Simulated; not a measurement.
# Charge state +1 of V_O (site 1) in SnP2O7 (P-1)

How does the lattice of SnP2O7 (P-1) respond to V_O (site 1) at charge +1, and which states lie at the filling edge? The model is a cell of 80 host atoms with 1 O taken out.

Program: an electronic-structure code. Level of theory: plane-wave PAW DFT, PBEsol; relaxation and single points of a defect supercell at fixed charge in a uniform background. Results are calculated unless marked as measured.

## Step 1: The structure

The cell holds 79 atoms: 8 Sn, 16 P and 55 O. Its edges and angles: a = 13.590 Å, b = 10.078 Å, c = 10.063 Å, α = 119.1°, β = 111.6°, γ = 89.7°. It derives from SnP2O7 (space group P-1). Nearest the centre at fractional (0.580, 0.556, 0.467): P20 at 1.53 Å, Sn1 at 2.04 Å, O67 at 2.48 Å, O71 at 2.53 Å, O79 at 2.54 Å, O44 at 2.82 Å, O25 at 2.87 Å, O52 at 2.88 Å. The cell carries charge +1.

Known beforehand: the electronic dielectric constant, (2.80, 2.77, 2.75), and the static one, principal values (6.08, 6.10, 6.49), from a response run on this crystal (DFPT, PBEsol) at that run's own cell.

The cell's shortest repeat is 10.1 Å.

Spin is on, and the cell's moment is fixed at 1 μB.

## Step 2: Relaxation, PBEsol

Each atom starts 0.05 Å or so off its site in a random direction. Forces are taken at one point at (¼, ¼, ¼). The cell holds 1 electron fewer than the neutral one, with a uniform background that keeps it neutral on the whole. The electron count is odd, so at least one spin is unpaired; this run locks the moment at 1 μB.

The input, qp1_M1.relax/input.yaml:

```yaml
crystal:
  lattice:
    - [-4.79405596, 9.90479183, 7.97434324]
    - [5.1340544, -3.74162659, 7.82332992]
    - [5.06851155, 3.70418079, -7.86518711]
  atoms:
    - { symbol: Sn, position: [0.47326112, 0.48770827, 0.22837775] }
    - { symbol: Sn, position: [0.47326112, 0.98770827, 0.72837775] }
    - { symbol: Sn, position: [0.97326112, 0.48770827, 0.72837775] }
    - { symbol: Sn, position: [0.97326112, 0.98770827, 0.22837775] }
    - { symbol: Sn, position: [0.02673888, 0.01229173, 0.77162225] }
    - { symbol: Sn, position: [0.02673888, 0.51229173, 0.27162225] }
    - { symbol: Sn, position: [0.52673888, 0.01229173, 0.27162225] }
    - { symbol: Sn, position: [0.52673888, 0.51229173, 0.77162225] }
    - { symbol: P, position: [0.1388048, 0.20587547, 0.18276217] }
    - { symbol: P, position: [0.1388048, 0.70587547, 0.68276217] }
    - { symbol: P, position: [0.6388048, 0.20587547, 0.68276217] }
    - { symbol: P, position: [0.6388048, 0.70587547, 0.18276217] }
    - { symbol: P, position: [0.38167676, 0.29539679, 0.36116541] }
    - { symbol: P, position: [0.38167676, 0.79539679, 0.86116541] }
    - { symbol: P, position: [0.88167676, 0.29539679, 0.86116541] }
    - { symbol: P, position: [0.88167676, 0.79539679, 0.36116541] }
    - { symbol: P, position: [0.11832324, 0.20460321, 0.63883459] }
    - { symbol: P, position: [0.11832324, 0.70460321, 0.13883459] }
    - { symbol: P, position: [0.61832324, 0.20460321, 0.13883459] }
    - { symbol: P, position: [0.61832324, 0.70460321, 0.63883459] }
    - { symbol: P, position: [0.3611952, 0.29412453, 0.81723783] }
    - { symbol: P, position: [0.3611952, 0.79412453, 0.31723783] }
    - { symbol: P, position: [0.8611952, 0.29412453, 0.31723783] }
    - { symbol: P, position: [0.8611952, 0.79412453, 0.81723783] }
    - { symbol: O, position: [0.38244246, 0.32553944, 0.2267185] }
    - { symbol: O, position: [0.38244246, 0.82553944, 0.7267185] }
    - { symbol: O, position: [0.88244246, 0.32553944, 0.7267185] }
    - { symbol: O, position: [0.88244246, 0.82553944, 0.2267185] }
    - { symbol: O, position: [0.36769669, 0.41585499, 0.98953469] }
    - { symbol: O, position: [0.36769669, 0.91585499, 0.48953469] }
    - { symbol: O, position: [0.86769669, 0.41585499, 0.48953469] }
    - { symbol: O, position: [0.86769669, 0.91585499, 0.98953469] }
    - { symbol: O, position: [0.43911721, 0.16736697, 0.36824172] }
    - { symbol: O, position: [0.43911721, 0.66736697, 0.86824172] }
    - { symbol: O, position: [0.93911721, 0.16736697, 0.86824172] }
    - { symbol: O, position: [0.93911721, 0.66736697, 0.36824172] }
    - { symbol: O, position: [0.25897845, 0.23072713, 0.31210737] }
    - { symbol: O, position: [0.25897845, 0.73072713, 0.81210737] }
    - { symbol: O, position: [0.75897845, 0.23072713, 0.81210737] }
    - { symbol: O, position: [0.75897845, 0.73072713, 0.31210737] }
    - { symbol: O, position: [0.06917027, 0.15175757, 0.2422169] }
    - { symbol: O, position: [0.06917027, 0.65175757, 0.7422169] }
    - { symbol: O, position: [0.56917027, 0.15175757, 0.7422169] }
    - { symbol: O, position: [0.56917027, 0.65175757, 0.2422169] }
    - { symbol: O, position: [0.1225848, 0.36178718, 0.19702219] }
    - { symbol: O, position: [0.1225848, 0.86178718, 0.69702219] }
    - { symbol: O, position: [0.6225848, 0.36178718, 0.69702219] }
    - { symbol: O, position: [0.6225848, 0.86178718, 0.19702219] }
    - { symbol: O, position: [0.08003706, 0.05585704, 0.46661837] }
    - { symbol: O, position: [0.08003706, 0.55585704, 0.96661837] }
    - { symbol: O, position: [0.58003706, 0.05585704, 0.96661837] }
    - { symbol: O, position: [0.41996294, 0.44414296, 0.53338163] }
    - { symbol: O, position: [0.41996294, 0.94414296, 0.03338163] }
    - { symbol: O, position: [0.91996294, 0.44414296, 0.03338163] }
    - { symbol: O, position: [0.91996294, 0.94414296, 0.53338163] }
    - { symbol: O, position: [0.3774152, 0.13821282, 0.80297781] }
    - { symbol: O, position: [0.3774152, 0.63821282, 0.30297781] }
    - { symbol: O, position: [0.8774152, 0.13821282, 0.30297781] }
    - { symbol: O, position: [0.8774152, 0.63821282, 0.80297781] }
    - { symbol: O, position: [0.43082973, 0.34824243, 0.7577831] }
    - { symbol: O, position: [0.43082973, 0.84824243, 0.2577831] }
    - { symbol: O, position: [0.93082973, 0.34824243, 0.2577831] }
    - { symbol: O, position: [0.93082973, 0.84824243, 0.7577831] }
    - { symbol: O, position: [0.24102155, 0.26927287, 0.68789263] }
    - { symbol: O, position: [0.24102155, 0.76927287, 0.18789263] }
    - { symbol: O, position: [0.74102155, 0.26927287, 0.18789263] }
    - { symbol: O, position: [0.74102155, 0.76927287, 0.68789263] }
    - { symbol: O, position: [0.06088279, 0.33263303, 0.63175828] }
    - { symbol: O, position: [0.06088279, 0.83263303, 0.13175828] }
    - { symbol: O, position: [0.56088279, 0.33263303, 0.13175828] }
    - { symbol: O, position: [0.56088279, 0.83263303, 0.63175828] }
    - { symbol: O, position: [0.13230331, 0.08414501, 0.01046531] }
    - { symbol: O, position: [0.13230331, 0.58414501, 0.51046531] }
    - { symbol: O, position: [0.63230331, 0.08414501, 0.51046531] }
    - { symbol: O, position: [0.63230331, 0.58414501, 0.01046531] }
    - { symbol: O, position: [0.11755754, 0.17446056, 0.7732815] }
    - { symbol: O, position: [0.11755754, 0.67446056, 0.2732815] }
    - { symbol: O, position: [0.61755754, 0.17446056, 0.2732815] }
    - { symbol: O, position: [0.61755754, 0.67446056, 0.7732815] }
  host:
    repeats: [1, 1, 1]
    atoms:
      - { symbol: Sn, position: [0.47326112, 0.48770827, 0.22837775] }
      - { symbol: Sn, position: [0.47326112, 0.98770827, 0.72837775] }
      # ... 78 more atoms of the perfect host
total_charge: 1
basis:
  ecutwfc: 420
  xc_grid: 2
hamiltonian:
  xc: pbesol
kpoints:
  mp_grid: { grid: [1, 1, 1], shift: [0.25, 0.25, 0.25] }
magnetization:
  spin_polarized: true
  initial_magnetization: 1
  spin_locking: { lock_magnetization: hard }
scf:
  occupations: { method: fixed }
  max_iter: 60
output:
  forces: true
  charged_corrections:
    epsilon: [2.8, 2.77, 2.75]
    static_epsilon: [[6.3, 0.2, -0.02], [0.2, 6.28, -0.03], [-0.02, -0.03, 6.1]]
    defect_position: [0.580037, 0.555857, 0.466618]
relax:
  f_tol: 0.02
  max_steps: 80
  random_displacement: { amplitude: 0.05, seed: 752 }
checkpoint:
  write: "../qp1_M1.relax.run"
  compress: false
  write_wavefunctions: true
  write_every: 100000
```

The run is started by

```bash
dft run input.yaml --threads 4 --pin off --max-ram 15073MiB --backend cpu --events-out ev --progress --plain --runs-dir out
```

Numbers of over 12 decimals in the logs are rounded to 6 here.

The program printed:

```text
[... repeated set-up lines and file paths are left out, and long positions are rounded to six places ...]
Engine: dft, aarch64-unknown-linux-gnu
Pseudopotentials: kind: paw
Pseudopotential: Sn, paw, valence charge 14, recommended cutoff 420 eV (normal), Sn.paw
Pseudopotential: P, paw, valence charge 5, recommended cutoff 420 eV (normal), P.paw
Pseudopotential: O, paw, valence charge 6, recommended cutoff 420 eV (normal), O.paw
Functional definition: PBEsol
  exchange = pbesol_x
  correlation = pbesol_c
Crystal: 79 atoms, lattice volume = 1093.435 Å³
Basis set: ecut = 420 eV, 21345 PW (Γ), exchange–correlation on 192×144×144 points (8 copies of the dense FFT grid, shifted against one another)
Bands: 340, of which v1, the nominal top of the filled ones, is band 261 counted from 1 (260 counted from 0)
Symmetry: 1 space group operations
k-points: 1
Non-local potential: Sn, projectors of the file, l = 0: 2, l = 1: 2, l = 2: 2, l = 3: 2
Non-local potential: P, projectors of the file, l = 0: 2, l = 1: 2, l = 2: 2
Non-local potential: O, projectors of the file, l = 0: 2, l = 1: 2, l = 2: 1
PAW form: soft (Blöchl's): semilocal exchange-correlation on the pseudo side does not see the compensation charge
PAW frozen core: Sn, regenerated for the run's functional, and the local potential with it (the file was generated under x = pbe(κ = 0.804, μ = 0.219515), c = pbe(β = 0.066725))
PAW frozen core: P, regenerated for the run's functional, and the local potential with it (the file was generated under x = pbe(κ = 0.804, μ = 0.219515), c = pbe(β = 0.066725))
PAW frozen core: O, regenerated for the run's functional, and the local potential with it (the file was generated under x = pbe(κ = 0.804, μ = 0.219515), c = pbe(β = 0.066725))
PAW one-centre angular grid: Sn, 590 points (default); XC on 64 Gauss nodes
PAW one-centre angular grid: P, 110 points (default); XC on 64 Gauss nodes
PAW one-centre angular grid: O, 110 points (default); XC on 64 Gauss nodes
Initial density: superposition of atomic densities (chi_scale 0.1, normalization cell, long waves kept (reshape's long-wave potential 0.32 eV rms))
Starting moments: Σ|m| = 1 μB on 79 of 79 sites
Initial wavefunctions: pseudopotential atomic-orbital guess
Functional: x = pbesol(κ = 0.804, μ = 0.123457), c = pbesol(β = 0.046)
SCF iter   1: F=—  HF=-90342.515174 eV  |F-HF|=—  |Δ(HF+E_count)|=         —  Δρ=5.34e-2 (↑5.26e-2 ↓5.34e-2)  dr2=1.08e2  dr2_m=1.15e-1  M=1.000 μB ∫|m|=1.058 μB  β_m=0.30  ethr=3.10e-3  ⟨swp⟩=5.0  Hψ=2388  notcnv=0  defer=154
preconditioner: auto → Resta (q_TF=auto, 2.411 Å⁻¹)  ε∞=2.8  [insulator: Δε(μ)=1.130 eV  Ē_g=19.116 eV  n_scr=266 (ndim 8)  ℏωp=25.6 eV  f_vac=0.148  ε∞_Penn≈2.8]
spin=Collinear: Resta preconditioning applied to the charge; magnetization (m = ρ↑ − ρ↓) channel mixes plain (no charge-response kernel on spin).
SCF iter   2: F=—  HF=-90317.760164 eV  |F-HF|=—  |Δ(HF+E_count)|=    2.48e1  Δρ=2.86e-2 (↑2.81e-2 ↓2.86e-2)  dr2=2.78e1  dr2_m=7.66e-2  M=1.000 μB ∫|m|=1.044 μB  β_m=0.43  ethr=3.10e-3  ⟨swp⟩=3.0  Hψ=1141  notcnv=0  defer=155
SCF iter   3: F=—  HF=-90310.440083 eV  |F-HF|=—  |Δ(HF+E_count)|=    7.32e0  Δρ=1.10e-2 (↑1.09e-2 ↓1.10e-2)  dr2=2.79e0  dr2_m=7.19e-3  M=1.000 μB ∫|m|=1.053 μB  β_m=0.63  ethr=3.10e-3  ⟨swp⟩=3.0  Hψ=1142  notcnv=0  defer=155
SCF iter   4: F=—  HF=-90310.016814 eV  |F-HF|=—  |Δ(HF+E_count)|=   4.23e-1  Δρ=4.43e-3 (↑2.43e-3 ↓4.43e-3)  dr2=7.04e-1  dr2_m=1.93e-2  M=1.000 μB ∫|m|=1.081 μB  β_m=0.55  ethr=5.35e-4  ⟨swp⟩=4.0  Hψ=1275  notcnv=0  defer=155
SCF iter   5: F=—  HF=-90309.905196 eV  |F-HF|=—  |Δ(HF+E_count)|=   1.12e-1  Δρ=1.55e-3 (↑9.29e-4 ↓1.55e-3)  dr2=1.11e-1  dr2_m=5.64e-3  M=1.000 μB ∫|m|=1.074 μB  β_m=0.72  ethr=1.35e-4  ⟨swp⟩=3.0  Hψ=859  notcnv=0  defer=155
SCF iter   6: F=—  HF=-90309.923305 eV  |F-HF|=—  |Δ(HF+E_count)|=   1.81e-2  Δρ=8.11e-4 (↑7.30e-4 ↓8.11e-4)  dr2=2.75e-2  dr2_m=2.04e-4  M=1.000 μB ∫|m|=1.061 μB  β_m=0.67  ethr=2.14e-5  ⟨swp⟩=4.0  Hψ=1066  notcnv=0  defer=155
SCF iter   7: F=—  HF=-90309.926021 eV  |F-HF|=—  |Δ(HF+E_count)|=   2.72e-3  Δρ=4.19e-4 (↑2.72e-4 ↓4.19e-4)  dr2=6.25e-3  dr2_m=1.82e-4  M=1.000 μB ∫|m|=1.061 μB  β_m=0.74  ethr=5.28e-6  ⟨swp⟩=3.0  Hψ=1143  notcnv=0  defer=155
SCF iter   8: F=—  HF=-90309.928939 eV  |F-HF|=—  |Δ(HF+E_count)|=   2.92e-3  Δρ=2.52e-4 (↑1.90e-4 ↓2.52e-4)  dr2=2.58e-3  dr2_m=6.72e-5  M=1.000 μB ∫|m|=1.063 μB  β_m=0.64  ethr=1.20e-6  ⟨swp⟩=2.0  Hψ=1141  notcnv=0  defer=155
SCF iter   9: F=—  HF=-90309.929182 eV  |F-HF|=—  |Δ(HF+E_count)|=   2.43e-4  Δρ=6.05e-5 (↑4.26e-5 ↓6.05e-5)  dr2=1.94e-4  dr2_m=5.17e-6  M=1.000 μB ∫|m|=1.062 μB  β_m=0.69  ethr=4.96e-7  ⟨swp⟩=2.0  Hψ=998  notcnv=0  defer=155
SCF iter  10: F=—  HF=-90309.929345 eV  |F-HF|=—  |Δ(HF+E_count)|=   1.63e-4  Δρ=4.40e-5 (↑2.58e-5 ↓4.40e-5)  dr2=6.51e-5  dr2_m=3.33e-6  M=1.000 μB ∫|m|=1.062 μB  β_m=0.68  ethr=3.73e-8  ⟨swp⟩=2.5  Hψ=907  notcnv=0  defer=155
SCF iter  11: F=—  HF=-90309.929374 eV  |F-HF|=—  |Δ(HF+E_count)|=   2.89e-5  Δρ=1.71e-5 (↑1.15e-5 ↓1.71e-5)  dr2=1.06e-5  dr2_m=5.24e-7  M=1.000 μB ∫|m|=1.062 μB  β_m=0.66  ethr=1.25e-8  ⟨swp⟩=2.0  Hψ=837  notcnv=0  defer=155
[...]
relax step   6: F+E_penalty+E_count = -90313.72359621 eV  Δ(F+E_penalty+E_count) = -5.913e-2 eV  max|allowed force component| = 1.959e-1 eV/Å  Δτ_max = 0.0909 Å  (10 SCF iters, accepted)
relax step   7: F+E_penalty+E_count = -90313.72790374 eV  Δ(F+E_penalty+E_count) = -4.308e-3 eV  max|allowed force component| = 1.170e-1 eV/Å  Δτ_max = 0.0170 Å  (5 SCF iters, dr2 threshold 1.08e-5 eV, accepted)
relax step   8: F+E_penalty+E_count = -90313.73459058 eV  Δ(F+E_penalty+E_count) = -6.687e-3 eV  max|allowed force component| = 4.133e-2 eV/Å  Δτ_max = 0.0520 Å  (6 SCF iters, dr2 threshold 3.89e-6 eV, accepted)
relax step   9: F+E_penalty+E_count = -90313.73263918 eV  Δ(F+E_penalty+E_count) = +1.951e-3 eV  max|allowed force component| = 1.460e-1 eV/Å  Δτ_max = 0.0689 Å  (8 SCF iters, rejected (line search))
relax step  10: F+E_penalty+E_count = -90313.73554797 eV  Δ(F+E_penalty+E_count) = -9.574e-4 eV  max|allowed force component| = 2.179e-2 eV/Å  Δτ_max = 0.0158 Å  (8 SCF iters, accepted)
[...]
relax step  11: F+E_penalty+E_count = -90313.73605892 eV  Δ(F+E_penalty+E_count) = -5.109e-4 eV  max|allowed force component| = 9.480e-3 eV/Å  Δτ_max = 0.0131 Å  (7 SCF iters, accepted)
NSCF: frozen V_eff on 1 k-points
the band table was solved once a step of the walk had ended and its energy, with any forces and stress, was formed, with the checks that follow a solve (3347 applications of the Hamiltonian). They found nothing against the state; [...]
SCF converged after 7 iterations
Stability checked in part: among states of this total moment the steps that led to this state did not find it unstable. No probe was made; neither looks for a lower state of another moment (fixed_total_moment; see scf.lower_state_search)
Magnetization: 1.0000 μB (261.0000 up, 260.0000 down)
Absolute magnetization: 1.0500 μB (∫|ρ↑−ρ↓|, with the PAW one-centre terms)
Spin contamination: 0.0018 ħ² per cell (⟨S²⟩ above its minimum at these occupations)
Per-site moments (μB) at R_I (Å): [(0.00227339, 0.815184), (0.00381321, 0.835960), (-1.2749172743060229e-5, 0.837576), [... 76 left out ...]
Free energy (F): -90313.736059 eV
Harris-Foulkes:  -90313.736059 eV  (|F-HF|=6.99e-8)
Internal energy: -90313.736059 eV  (E = F + TS)
E sigma→0 (E₀):  -90313.736059 eV
Fermi energy:    3.893021 (↑ 3.893021, ↓ 2.978902) eV
--- Per-component energies (eV) ---
  E_band       = -3180.467446
  E_kinetic    = 12477.506053
  E_local      = -41171.295294  (includes V_loc(G=0)·N_el)
  E_nonlocal   = 2938.785013
  E_hartree    = 17285.085117
  E_xc         = -7998.163535
  E_vxc        = -6870.995621  (∫ρ·V_xc dr)
  E_paw        = -49902.416132  (= ΣΔE_a)
  E_vpaw       = -5124.775152  (= ΣTr[D̂ρ^β])
  E_aug_tail   = 0.137640  (compensation charges beyond the density's cutoff)
  E_ewald      = -23948.332012
  E_core_change = 4.957090  (= ΣΔE_core)
  E_smearing   = -0.000000  (= −TS)
  E_closure    = 0.000000  (closes the sum)
  E_deformation_potential = 11.771485  (in the stress; not in F)
  Σ components = -90313.736059   (vs F -90313.736059, Δ=0.00e0)
--- Forces (eV/Å), atoms counted from 1 ---
  atom   1  Sn     0.00663601    -0.00948026    -0.00724179
  atom   2  Sn     0.00481466    -0.00066345     0.00346978
  [... 17 atoms left out ...]
  atom  20  P      0.00522482    -0.00079609     0.00339284
  [... 4 atoms left out ...]
  atom  25  O      0.00249214    -0.00171680     0.00032388
  [... 18 atoms left out ...]
  atom  44  O      0.00227123     0.00003885     0.00373555
  [... 7 atoms left out ...]
  atom  52  O      0.00223207    -0.00014100     0.00474936
  [... 4 atoms left out ...]
  atom  57  O      0.00383885    -0.00134547    -0.00053819
  [... 9 atoms left out ...]
  atom  67  O     -0.00066424    -0.00366950     0.00222410
  [... 2 atoms left out ...]
  atom  70  O      0.00182927     0.00327158     0.00219833
  atom  71  O     -0.00290000     0.00416894    -0.00267903
  [... 7 atoms left out ...]
  atom  79  O     -0.00093454     0.00057970    -0.00313519
  max |Σ_I F_I| component: 1.92e-5 eV/Å
--- Charged-cell corrections in eV (Makov–Payne, q = +1.000 e, ε = [[6.300, 0.200, -0.020], [0.200, 6.280, -0.030], [-0.020, -0.030, 6.100]]) ---
  F (periodic)     = -90313.736059  (uncorrected; the corrections below are reported, never added to it)
  E_corr1          = +0.313236  (monopole, q²α_M/2ε̄L, of the cell on which ε is isotropic)
  F Makov-Payne    = -90313.422823  (F + E_corr1; no measured alignment; for a localised charge, not one spread in a band: unchecked)
  no potential alignment in this run, which stands beside a crystal: run the host's input off dft write-host-input, and read the two finished runs by dft place-levels (neither reads a slab, a wire or a sheet, whose cell leaves a vacuum)
--- Band table (eV) ---
  k-point 0 ↑: bands = ["-18.2839", "-18.2053", "-18.0364", "-18.0080", [... 332 left out ...] "14.1644", "14.2069", "14.2620", "14.2838"]
  k-point 0 ↓: bands = ["-18.2804", "-18.2027", "-18.0239", "-17.9866", [... 332 left out ...] "14.1751", "14.2184", "14.2760", "14.2945"]
--- Relaxed structure (11 steps of the walk, 9 accepted, 0 SCFs on fresh bases) ---
  F+E_penalty+E_count = -90313.73605892 eV   max|allowed force component| = 9.480e-3 eV/Å
  atoms:
    - { symbol: Sn, position: [0.462951, 0.482009, 0.200177] }
    - { symbol: Sn, position: [0.469485, 0.991696, 0.730365] }
    [... 17 atoms left out ...]
    - { symbol: P, position: [0.624660, 0.714602, 0.658781] }
    [... 4 atoms left out ...]
    - { symbol: O, position: [0.390101, 0.326421, 0.222956] }
    [... 18 atoms left out ...]
    - { symbol: O, position: [0.578416, 0.657406, 0.273742] }
    [... 7 atoms left out ...]
    - { symbol: O, position: [0.439274, 0.454777, 0.530855] }
    [... 4 atoms left out ...]
    - { symbol: O, position: [0.379187, 0.634817, 0.304511] }
    [... 9 atoms left out ...]
    - { symbol: O, position: [0.743442, 0.770561, 0.687817] }
    [... 2 atoms left out ...]
    - { symbol: O, position: [0.567132, 0.343880, 0.146143] }
    - { symbol: O, position: [0.562067, 0.835235, 0.643130] }
    [... 7 atoms left out ...]
    - { symbol: O, position: [0.629182, 0.678603, 0.792007] }
```

Elapsed: 7 min, on 4 threads of Arm Neoverse V2, shared host; peak memory 4 GiB; 27 min of CPU time.

The steps of the relaxation:

```csv
step,energy less that of the first step (eV),largest force component (eV/Å)
1,0.0000,6.3523
2,-2.2999,4.0307
3,-3.5265,0.6938
4,-3.7351,0.3673
5,-3.6037,1.6487
6,-3.7942,0.1959
7,-3.7985,0.1170
8,-3.8052,0.0413
9,-3.8033,0.1460
10,-3.8062,0.0218
11,-3.8067,0.0095
```

Relaxation steps 5, 9 were tried and not accepted.

The atoms that moved most (Å, from the sites as typed, ahead of the random displacement, the mean shift of all atoms taken out):

```csv
atom,dx,dy,dz,length
O52,-0.050,0.136,0.259,0.297
O29,-0.037,-0.118,0.259,0.287
O75,0.031,-0.074,-0.268,0.279
O60,-0.173,-0.178,0.098,0.266
O44,0.146,0.181,-0.128,0.265
Sn1,-0.122,-0.191,0.097,0.247
O37,0.140,0.002,0.149,0.204
P21,-0.078,-0.127,0.115,0.188
```

The largest force component ends at 0.0095 eV/Å, within the tolerance of 0.02 eV/Å. The energy fell by 3.81 eV, counted from the randomly displaced start.

Neighbours of the ideal centre at the end:

```csv
atom,distance (Å)
P20,1.674
Sn1,2.281
O67,2.508
O71,2.566
O52,2.586
O44,2.592
O79,2.675
O70,2.806
O25,2.812
```

[end of part 1 of 2]

[Logs are printed without paths, hosts, clocks, repeated set-up lines and the standing remarks that a program may print on its own settings, such as how far it seeks lower states.]

[Hosts, paths, dates, database ids (printed as entryN), source tags and the programs' standing remarks are cut or masked in the printed files.]

[A defect's name tells the site on which it was built; relaxed atoms can leave that site.]

[For some hosts the program warned that the k-mesh of the response run may be too coarse for force constants and the static dielectric constant; such warnings are not shown here.]
